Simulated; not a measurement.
# TmAu (Pm-3m): phonons and vibrational spectra

Task: relax TmAu (Pm-3m), then find its harmonic phonons.

Main program and level: unnamed code; DFT LDA, scalar-relativistic, plane waves, PAW.

In doubt: a part-filled 4f shell, where there is one, can sit in one of many states (steps 2, 3, 4, 6, 7), so energies may not be the lowest and differences between runs may mislead; derivatives with an open 4f shell can jump between states (steps 2, 3, 4, 6, 7), which bears on forces and vibrations.

## 1. Starting point

Symmetry: Pm-3m, No. 221, cubic system. Conventional cell: a = 3.516 Å, b = 3.516 Å, c = 3.516 Å, α = 90.00°, β = 90.00°, γ = 90.00°. Tm has 8 Au at 3.04 Å nearest. Nearest to Au lie 8 Tm at 3.04 Å. Farther neighbours are not listed.

## 2. A magnetic order at the starting cell, 2 atoms

Phonons depend on the magnetic state, so simple orders are compared first, at the starting cell. This run starts ferromagnetic.

input.yaml

```yaml
crystal:
  lattice:
    - [3.516, 0.0, 0.0]
    - [0.0, 3.516, 0.0]
    - [0.0, 0.0, 3.516]
  atoms:
    - { symbol: Tm, position: [0.5, 0.5, 0.5], spin: 2.0 }
    - { symbol: Au, position: [0.0, 0.0, 0.0] }
kpoints:
  mp_grid: { grid: [8, 8, 8] }
hamiltonian:
  xc: lda
scf:
  occupations: { method: gaussian, width: 0.05 }
  max_iter: 100
output:
  forces: true
  stress: true
  eigenvalues: true
  populations: true
magnetization:
  spin_polarized: true
```

Run with:

```
> dft run input.yaml --threads 8 --pin off --max-ram 14336MiB --backend cpu --events-out ev --progress --plain --runs-dir out
```

Numbers of over 12 decimals in the logs are rounded to 6 here.

Log:

```text
[...]
k-point 2 ↑: bands = [... 17 lower, 15.5721, 15.6619, 15.6926, 15.6926, 17.5308, 18.2521, 20.2780, 20.2780, ... 2 higher]
  k-point 34 ↓: bands = [... 17 lower, 16.4307, 16.4307, 16.4307, 16.6269, 16.6269, 16.6269, 17.7603, 24.6456, ... 2 higher]
--- Löwdin populations: 2 sites ---
  site symbol       q [e]    m [muB]
     0     Tm     23.4648     1.2831
     1     Au     18.4222    -0.0043
  spilling = 0.002691 (of n_electrons = 42.000000)
[key lines of the parts left out:]
SCF converged after 20 iterations
Magnetization: 1.2768 μB (21.6384 up, 20.3616 down)
Free energy (F): -25548.891680 eV
Fermi energy:    16.609137 eV
P = ⅓ Tr σ = -2.1145 GPa (-21.145 kbar)
```

Run time: 3.6 s. Hardware: 8 threads of Intel Xeon Platinum 8488C (Sapphire Rapids), shared host; peak memory 0.47 GiB; 20 s of CPU time.

This step gave:

- magnetization: 1.277 μB
- absolute magnetization: 1.330 μB
- site moments: 1.300, -0.01337 μB
- pressure: -2.115 GPa
- volume per atom: 21.73 Å³
- gap on the k-mesh: 0 eV

The cell carries a net spin moment of 1.28 μB and an absolute one of 1.33 μB.

## 3. A magnetic order at the starting cell, 4 atoms

Phonons depend on the magnetic state, so simple orders are compared first, at the starting cell. This run starts antiferromagnetic, q = (0.5, 0.5, 0.5).

System of this step: TmAu (Pm-3m). It takes space group Pm-3m (No. 221, cubic). Conventional cell: a = 3.516 Å, b = 3.516 Å, c = 3.516 Å, α = 90.00°, β = 90.00°, γ = 90.00°. Nearest to Tm lie 8 Au at 3.04 Å. Nearest to Au lie 8 Tm at 3.04 Å. Farther neighbours are not listed.

input.yaml, the sections that differ from step 2:

```yaml
crystal:
  lattice:
    - [3.516, 3.516, 0.0]
    - [3.516, 0.0, 3.516]
    - [3.516, 0.0, -3.516]
  atoms:
    - { symbol: Tm, position: [0.5, 0.25, 0.75], spin: 2.0 }
    - { symbol: Tm, position: [0.5, 0.75, 0.25], spin: -2.0 }
    - { symbol: Au, position: [0.0, 0.0, 0.0] }
    - { symbol: Au, position: [0.0, 0.5, 0.5] }
# kpoints, hamiltonian, scf, output, magnetization: as in step 2
```

Log:

```text
[...]
Crystal: 4 atoms, lattice volume = 86.931 Å³
Basis set: ecut = 420 eV, 1687 PW (Γ)
Bands: 53, of which v1, the nominal top of the filled ones, is band 42 counted from 1 (41 counted from 0)
Symmetry: 48 space group operations
[...]
k-points: 29 of 512
[...]
Starting moments: Σ|m| = 4 μB on 2 of 4 sites
[...]
k-point 28 ↓: bands = [... 38 lower, 16.4815, 16.5201, 16.5201, 16.6298, 16.6298, 16.6658, 18.6636, 18.6636, ... 7 higher]
--- Löwdin populations: 4 sites ---
  site symbol       q [e]    m [muB]
     0     Tm     23.4721     1.2635
     1     Tm     23.4721    -1.2635
     2     Au     18.4143     0.0000
     3     Au     18.4143     0.0000
  spilling = 0.002703 (of n_electrons = 84.000000)
[key lines of the parts left out:]
SCF converged after 56 iterations
Magnetization: 0.0000 μB (42.0000 up, 42.0000 down)
Free energy (F): -51097.791386 eV
Fermi energy:    16.640445 eV
P = ⅓ Tr σ = -2.3811 GPa (-23.811 kbar)
```

Run time: 51 s. Hardware: 8 threads; peak memory 1.4 GiB; 5.9 min of CPU time.

The cell carries a net spin moment of 0.00 μB and an absolute one of 2.63 μB, so the moments cancel.

## 4. A magnetic order at the starting cell, 4 atoms (run 2)

Phonons depend on the magnetic state, so simple orders are compared first, at the starting cell. This run starts antiferromagnetic, q = (0, 0, 0.5).

input.yaml, the sections that differ from step 3:

```yaml
crystal:
  lattice:
    - [3.516, 0.0, 0.0]
    - [0.0, 3.516, 0.0]
    - [0.0, 0.0, 7.032]
  atoms:
    - { symbol: Tm, position: [0.5, 0.5, 0.25], spin: 2.0 }
    - { symbol: Tm, position: [0.5, 0.5, 0.75], spin: -2.0 }
    - { symbol: Au, position: [0.0, 0.0, 0.0] }
    - { symbol: Au, position: [0.0, 0.0, 0.5] }
kpoints:
  mp_grid: { grid: [8, 8, 4] }
# hamiltonian, scf, output, magnetization: as in step 3
```

Log:

```text
[...]
Crystal: 4 atoms, lattice volume = 86.931 Å³
Basis set: ecut = 420 eV, 1699 PW (Γ)
Bands: 53, of which v1, the nominal top of the filled ones, is band 42 counted from 1 (41 counted from 0)
Symmetry: 16 space group operations
[...]
k-points: 45 of 256
[...]
Starting moments: Σ|m| = 4 μB on 2 of 4 sites
[...]
k-point 44 ↓: bands = [... 38 lower, 16.3881, 16.3881, 16.4330, 16.4330, 16.4602, 16.6393, 16.7956, 16.7956, ... 7 higher]
--- Löwdin populations: 4 sites ---
  site symbol       q [e]    m [muB]
     0     Tm     23.4651     1.2588
     1     Tm     23.4651    -1.2588
     2     Au     18.4229     0.0000
     3     Au     18.4229     0.0000
  spilling = 0.002666 (of n_electrons = 84.000000)
[key lines of the parts left out:]
SCF converged after 41 iterations
Magnetization: 0.0000 μB (42.0000 up, 42.0000 down)
Free energy (F): -51097.791475 eV
Fermi energy:    16.608535 eV
P = ⅓ Tr σ = -2.2074 GPa (-22.074 kbar)
```

Run time: 62 s. Hardware: 8 threads; peak memory 2.3 GiB.

The cell carries a net spin moment of 0.00 μB and an absolute one of 2.65 μB, so the moments cancel.

## 5. The orders compared

An antiferromagnetic start is carried into the relaxation if it ends more than 3 meV per atom below the ferromagnetic start.

This step gave:

```
start carried on : ferromagnetic
```

Orders, by row:

| starting order | atoms | energy from the first start (meV/atom) | largest moment (μB) | gap on mesh (eV) | net moment of the cell (μB) | order kept |
| --- | --- | --- | --- | --- | --- | --- |
| ferromagnetic | 2 | 0 | 1.3 | 0 | 1.28 | yes |
| antiferromagnetic, q = (0.5, 0.5, 0.5) | 4 | -2.4 | 1.3 | 0 | 0 | yes |
| antiferromagnetic, q = (0, 0, 0.5) | 4 | -2.8 | 1.3 | 0 | 0 | yes |

The start carried on is the ferromagnetic one.

## 6. Bringing the structure to rest

Harmonic phonons are second derivatives at a point where the forces vanish, and they are wanted at zero stress, so atoms and cell are relaxed first.

System of this step: TmAu (Pm-3m). It takes space group Pm-3m (No. 221, cubic). The conventional cell has a = 3.516 Å, b = 3.516 Å, c = 3.516 Å, α = 90.00°, β = 90.00°, γ = 90.00°. Nearest to Tm lie 8 Au at 3.04 Å. Nearest to Au lie 8 Tm at 3.04 Å. Farther neighbours are not listed.

input.yaml

```yaml
crystal:
  lattice:
    - [3.516, 0.0, 0.0]
    - [0.0, 3.516, 0.0]
    - [0.0, 0.0, 3.516]
  atoms:
    - { symbol: Tm, position: [0.5, 0.5, 0.5], spin: 1.37 }
    - { symbol: Au, position: [0.0, 0.0, 0.0] }
kpoints:
  mp_grid: { grid: [12, 12, 12] }
hamiltonian:
  xc: lda
scf:
  occupations: { method: gaussian, width: 0.1 }
output:
  forces: true
  stress: true
  eigenvalues: true
  populations: true
  write_density: true
  write_potential: true
  elf: true
  volumetric_format: npy
magnetization:
  spin_polarized: true
relax:
  adjacent_minimum: "off"
  f_tol: 0.005
  max_steps: 80
  cell: { stress_tol: 0.05 }
```

Log:

```text
Warning: where an SCF of this run starts from atoms to list the orders of its open shells, Tm (site 0, from 0) starts with 1.50 μB on its 4f shell, in the place of the 1.37 μB that the deck gives it: an open f shell starts with all that it can hold by Hund's first rule. To start from spheres of the given moment, type scf.initial_density.shell_occupations: []
[...]
Crystal: 2 atoms, lattice volume = 43.466 Å³
Basis set: ecut = 420 eV, 847 PW (Γ)
Bands: 27, of which v1, the nominal top of the filled ones, is band 21 counted from 1 (20 counted from 0)
Symmetry: 48 space group operations
[...]
k-points: 84 of 1728
[...]
Starting moments: Σ|m| = 1.37 μB on 1 of 2 sites
[...]
SCF iter   1: F=—  HF=-25561.390149 eV  |F-HF|=—  |Δ(HF+E_count)|=         —  Δρ=2.26e-1 (↑1.84e-1 ↓2.26e-1)  dr2=1.31e2  dr2_m=1.28e0  M=0.881 μB ∫|m|=0.904 μB  β_m=0.30  ethr=3.10e-3  ⟨swp⟩=4.6  Hψ=20672  notcnv=0
[...]
SCF iter  13: F=-25548.918374 eV  HF=-25548.918374 eV  |F-HF|=3.16e-8  |Δ(HF+E_count)|=   7.42e-9  Δρ=8.28e-6 (↑1.20e-6 ↓8.28e-6)  dr2=2.35e-8  dr2_m=6.33e-9  M=1.296 μB ∫|m|=1.312 μB  ethr=3.30e-11  ⟨swp⟩=14.6  Hψ=44026  notcnv=0
SCF 1 converged in 13 iterations: F = -25548.918374 eV  dr2 = 2.35e-8
[...]
relax step   1: F+E_penalty+E_count = -25548.91837371 eV  Δ(F+E_penalty+E_count) = +0.000e0 eV  max|allowed force component| = 3.471e-29 eV/Å  Δτ_max = 0.0000 Å  P = -2.268 GPa  Ω = 43.466 Å³  (13 SCF iters, dr2 threshold 1.00e-7 eV, accepted)
Crystal: 2 atoms, lattice volume = 41.320 Å³
Basis set: ecut = 420 eV, 799 PW (Γ)
[...]
SCF iter  12: F=-25548.921296 eV  HF=-25548.921296 eV  |F-HF|=1.75e-9  |Δ(HF+E_count)|=   8.72e-9  Δρ=2.58e-6 (↑2.11e-7 ↓2.58e-6)  dr2=1.76e-9  dr2_m=6.66e-10  M=1.303 μB ∫|m|=1.313 μB  ethr=3.23e-11  ⟨swp⟩=11.6  Hψ=37601  notcnv=0
SCF 2 converged in 12 iterations: F = -25548.921296 eV  dr2 = 1.76e-9
relax step   2: F+E_penalty+E_count = -25548.92129555 eV  Δ(F+E_penalty+E_count) = -2.922e-3 eV  max|allowed force component| = 4.470e-29 eV/Å  Δτ_max = 0.0000 Å  P = +2.164 GPa  Ω = 41.320 Å³  energy of the carried Pulay correction = +7.411e-4 eV  (12 SCF iters, dr2 threshold 2.00e-7 eV, accepted)
Crystal: 2 atoms, lattice volume = 42.341 Å³
[...]
SCF iter  10: F=-25548.927309 eV  HF=-25548.927309 eV  |F-HF|=5.41e-9  |Δ(HF+E_count)|=   1.09e-8  Δρ=2.81e-6 (↑1.34e-6 ↓2.81e-6)  dr2=3.58e-9  dr2_m=8.82e-10  M=1.300 μB ∫|m|=1.313 μB  ethr=1.69e-10  ⟨swp⟩=11.6  Hψ=42812  notcnv=0
SCF 3 converged in 10 iterations: F = -25548.927309 eV  dr2 = 3.58e-9
relax step   3: F+E_penalty+E_count = -25548.92730864 eV  Δ(F+E_penalty+E_count) = -6.013e-3 eV  max|allowed force component| = 5.062e-30 eV/Å  Δτ_max = 0.0000 Å  P = -0.110 GPa  Ω = 42.341 Å³  energy of the carried Pulay correction = +3.839e-4 eV  (10 SCF iters, dr2 threshold 2.00e-7 eV, accepted)
[...]
relax step   4: F+E_penalty+E_count = -25548.92734442 eV  Δ(F+E_penalty+E_count) = -3.578e-5 eV  max|allowed force component| = 3.839e-29 eV/Å  Δτ_max = 0.0000 Å  P = -0.005 GPa  Ω = 42.290 Å³  energy of the carried Pulay correction = +4.014e-4 eV  (9 SCF iters, dr2 threshold 3.04e-8 eV, accepted)
[...]
SCF iter  10: F=-25548.926936 eV  HF=-25548.926936 eV  |F-HF|=3.64e-12  |Δ(HF+E_count)|=  3.64e-12  Δρ=1.09e-8 (↑1.09e-8 ↓9.62e-9)  dr2=9.55e-14  dr2_m=3.74e-16  M=1.300 μB ∫|m|=1.313 μB  ethr=1.00e-12  ⟨swp⟩=6.3  Hψ=26613  notcnv=0
SCF 5 converged in 10 iterations: F = -25548.926936 eV  dr2 = 9.55e-14
relax step   5: F+E_penalty+E_count = -25548.92693633 eV  Δ(F+E_penalty+E_count) = +4.081e-4 eV  max|allowed force component| = 3.681e-30 eV/Å  Δτ_max = 0.0000 Å  P = -0.007 GPa  Ω = 42.290 Å³  stress off target by 7.16e-3 GPa  SCF on the basis re-selected at this cell (its energy is not comparable with the rows above)  (10 SCF iters)
basis re-selected at this cell: Δ(F+E_penalty+E_count) = +4.081e-4 eV, ΔP = -0.002 GPa vs the last step (what re-selecting the basis moved, of the pressure what is left beyond the Pulay correction that the steps carried, after the strain that the cell walked since its last selection, with what the two solves' SCF thresholds leave and, on support functions, any second-order correction that the steps lacked; it is no m [...]
SCF converged after 10 iterations
Magnetization: 1.3003 μB (21.6501 up, 20.3499 down)
Absolute magnetization: 1.3110 μB (∫|ρ↑−ρ↓|, with the PAW one-centre terms)
[...]
Per-site moments (μB) at R_I (Å): [(1.303060, 1.244613), (-0.00338865, 1.244613)]
Free energy (F): -25548.926936 eV
[...]
Internal energy: -25548.851496 eV  (E = F + TS)
E sigma→0 (E₀):  -25548.889216 eV
Entropy (-TS):   -0.075440 eV (-37.720 meV/atom)
Fermi energy:    17.193588 eV
[...]
--- Stress (GPa, compression-positive) ---
       -0.007162       0.000000      -0.000000
        0.000000      -0.007162      -0.000000
       -0.000000      -0.000000      -0.007162
  P = ⅓ Tr σ = -0.0072 GPa (-0.072 kbar)
--- Band table (eV; the first three rows and the last of 168) ---
  k-point 0 ↑: bands = [... 17 lower, 16.1844, 16.1844, 16.1844, 16.2147, 19.2944, 19.2944, 23.8283, 23.8283, ... 2 higher]
  k-point 1 ↑: bands = [... 17 lower, 16.1750, 16.1908, 16.1908, 16.2203, 19.2270, 19.2650, 22.7007, 22.7007, ... 2 higher]
  k-point 2 ↑: bands = [... 17 lower, 16.1496, 16.2090, 16.2090, 16.2360, 18.9841, 19.0414, 21.7044, 21.7044, ... 2 higher]
  k-point 83 ↓: bands = [... 17 lower, 17.0086, 17.0086, 17.0086, 17.1940, 17.1940, 17.1940, 18.4381, 25.3790, ... 2 higher]
--- Relaxed structure (4 steps of the walk, 4 accepted, 1 SCFs on fresh bases) ---
  F+E_penalty+E_count = -25548.92693633 eV   max|allowed force component| = 3.681e-30 eV/Å   (the final SCF, on the basis selected at the relaxed cell)
  cell:  # Å, volume = 42.2901 Å³
    - [3.484012, 0, 0]
    - [0, 3.484012, 0.0]
    - [0, 0.0, 3.484012]
  atoms:
    - { symbol: Tm, position: [0.500000, 0.500000, 0.500000] }
    - { symbol: Au, position: [0, 0, 0] }
--- Löwdin populations: 2 sites ---
  site symbol       q [e]    m [muB]
     0     Tm     23.4998     1.2993
     1     Au     18.3924     0.0053
  spilling = 0.002568 (of n_electrons = 42.000000)
```

Elapsed: 13 s, on 8 threads; peak memory 0.62 GiB.

Relaxation path:

| step | energy less that of the first step (eV) | largest force component (eV/Å) | pressure (GPa) | volume (Å³) |
| --- | --- | --- | --- | --- |
| 1 | 0.0000 | 0.0000 | -2.27 | 43.47 |
| 2 | -0.0029 | 0.0000 | 2.16 | 41.32 |
| 3 | -0.0089 | 0.0000 | -0.11 | 42.34 |
| 4 | -0.0090 | 0.0000 | -0.01 | 42.29 |
| 5* | -0.0086 | 0.0000 | -0.01 | 42.29 |

Relaxation steps marked * repeat the geometry before them on a plane-wave basis chosen anew for their cell, so energy and pressure can jump there.

The run keeps the 48 symmetry operations that it works with, so distortions that break them were not tested.

| conventional cell, symmetrised | before | after | change |
| --- | --- | --- | --- |
| a (Å) | 3.516 | 3.484 | -0.9 % |
| b (Å) | 3.516 | 3.484 | -0.9 % |
| c (Å) | 3.516 | 3.484 | -0.9 % |
| volume (Å³/atom) | 21.73 | 21.15 | -2.7 % |

Final coordinates:

```
Tm Au
1.0
     3.48401    0.00000    0.00000
     0.00000    3.48401    0.00000
     0.00000    0.00000    3.48401
Tm Au
1 1
Direct
  0.50000 0.50000 0.50000
  0.00000 0.00000 0.00000
```

This step gave:

```yaml
magnetization: 1.300 μB
absolute_magnetization: 1.311 μB
site_moments: 1.303, -0.003389 μB
pressure: -0.007162 GPa
volume_per_atom: 21.15 Å³
```

Spin density in the ac plane at fractional y = 0.500, with atoms of Tm within 0.2 Å of it.

Ten even steps from '_' (0.0 e/Å³) to '@' (5.6 e/Å³), each cell a mean:
```
____________________________
____________________________
____________________________
____________________________
______________..____________
____________--++::__________
__________..**@@++..________
__________..--**--__________
____________....____________
____________________________
____________________________
____________________________
____________________________
____________________________
```
Columns run along a (3.5 Å), rows up along c (3.5 Å). Atoms in or near the plane, at fractional coordinates: Tm at (0.50, 0.50).

ELF in the ac plane at fractional y = 0.500, with atoms of Tm within 0.2 Å of it. It is the smooth field of the valence electrons, not physical close to the nuclei.

Ten even steps from '0' (0.06) to '9' (0.76), each cell a mean:
```
22221000001222
22210000000122
22100133310012
21003688752001
10026999995100
00048986897300
00059951698300
00048975898300
00027999996100
11014789863001
22101245420012
22210000000122
22221000001222
22221000012222
```
Columns run along a (3.5 Å), rows up along c (3.5 Å). Atoms in or near the plane, at fractional coordinates: Tm at (0.50, 0.50).

Valence density in the ac plane at fractional y = 0.500, with atoms of Tm within 0.2 Å of it. It is the smooth field of the valence electrons, not physical close to the nuclei.

Ten steps, logarithmic in the rise over the least value, from '_' (0 e/Å³) to '@' (55 e/Å³), each cell a mean:
```
____________________________
____________________________
____________......__________
________..::----::::..______
______..::==++**++--::______
______..--++##%%##++::..____
______..==**@@@@%%**--..____
______..--**%%@@##++--..____
______..::==****++==::______
________..::--==--::..______
__________..........________
____________________________
____________________________
____________________________
```
Columns run along a (3.5 Å), rows up along c (3.5 Å). Atoms in or near the plane, at fractional coordinates: Tm at (0.50, 0.50).

In this step the volume went from 21.73 to 21.15 Å³/atom.

## 7. Tight relaxation

Phonons need a cell at rest on their own settings, so the relaxation is repeated with tight tolerances on forces and stress, using the mesh and the filling of the phonon run that follows.

input.yaml

```yaml
crystal:
  lattice:
    - [3.4840120004, 0.0, 0.0]
    - [0.0, 3.4840120004, 0.0]
    - [0.0, 0.0, 3.4840120004]
  atoms:
    - { symbol: Tm, position: [0.5, 0.5, 0.5], spin: 1.43 }
    - { symbol: Au, position: [0.0, 0.0, 0.0] }
kpoints:
  mp_grid: { grid: [12, 12, 12] }
hamiltonian:
  xc: lda
scf:
  occupations: { method: gaussian, width: 0.15 }
output:
  forces: true
  stress: true
  eigenvalues: true
  populations: true
magnetization:
  spin_polarized: true
relax:
  adjacent_minimum: "off"
  f_tol: 0.001
  max_steps: 60
  cell: { stress_tol: 0.01 }
```

Log:

```text
[...]
Crystal: 2 atoms, lattice volume = 42.290 Å³
Basis set: ecut = 420 eV, 799 PW (Γ)
Bands: 27, of which v1, the nominal top of the filled ones, is band 21 counted from 1 (20 counted from 0)
Symmetry: 48 space group operations
[...]
k-points: 84 of 1728
[...]
cell:  # Å, volume = 42.3193 Å³
    - [3.484812, 0, 0]
    - [0, 3.484812, 0]
    - [0, 0, 3.484812]
  atoms:
    - { symbol: Tm, position: [0.5, 0.5, 0.5] }
    - { symbol: Au, position: [0, 0, 0] }
--- Löwdin populations: 2 sites ---
  site symbol       q [e]    m [muB]
     0     Tm     23.5000     1.3013
     1     Au     18.3925     0.0062
  spilling = 0.002559 (of n_electrons = 42.000000)
[key lines of the parts left out:]
SCF converged after 10 iterations
Magnetization: 1.3039 μB (21.6519 up, 20.3481 down)
Free energy (F): -25548.970660 eV
Fermi energy:    17.187758 eV
P = ⅓ Tr σ = -0.0003 GPa (-0.003 kbar)
```

The job ended after 9.8 s (8 threads; peak memory 0.59 GiB; 61 s of CPU time).

Little changed from the start: no atom moved by 0.005 Å and no cell edge by 0.1 %.

This step gave:

```
magnetization          : 1.304 μB
absolute magnetization : 1.310 μB
site moments           : 1.304, -0.001896 μB
pressure               : -3.03e-4 GPa
volume per atom        : 21.16 Å³
```

The forces vanish by symmetry and the pressure is 0.000 GPa, within the tolerances set. The cell now holds 21.16 Å³/atom.

[end of part 1 of 2]

[Logs are printed without paths, hosts, clocks, repeated set-up lines and the standing remarks that a program may print on its own settings, such as how far it seeks lower states.]

[Hosts, paths, dates, database ids (printed as entryN), source tags and the programs' standing remarks are cut or masked in the printed files.]
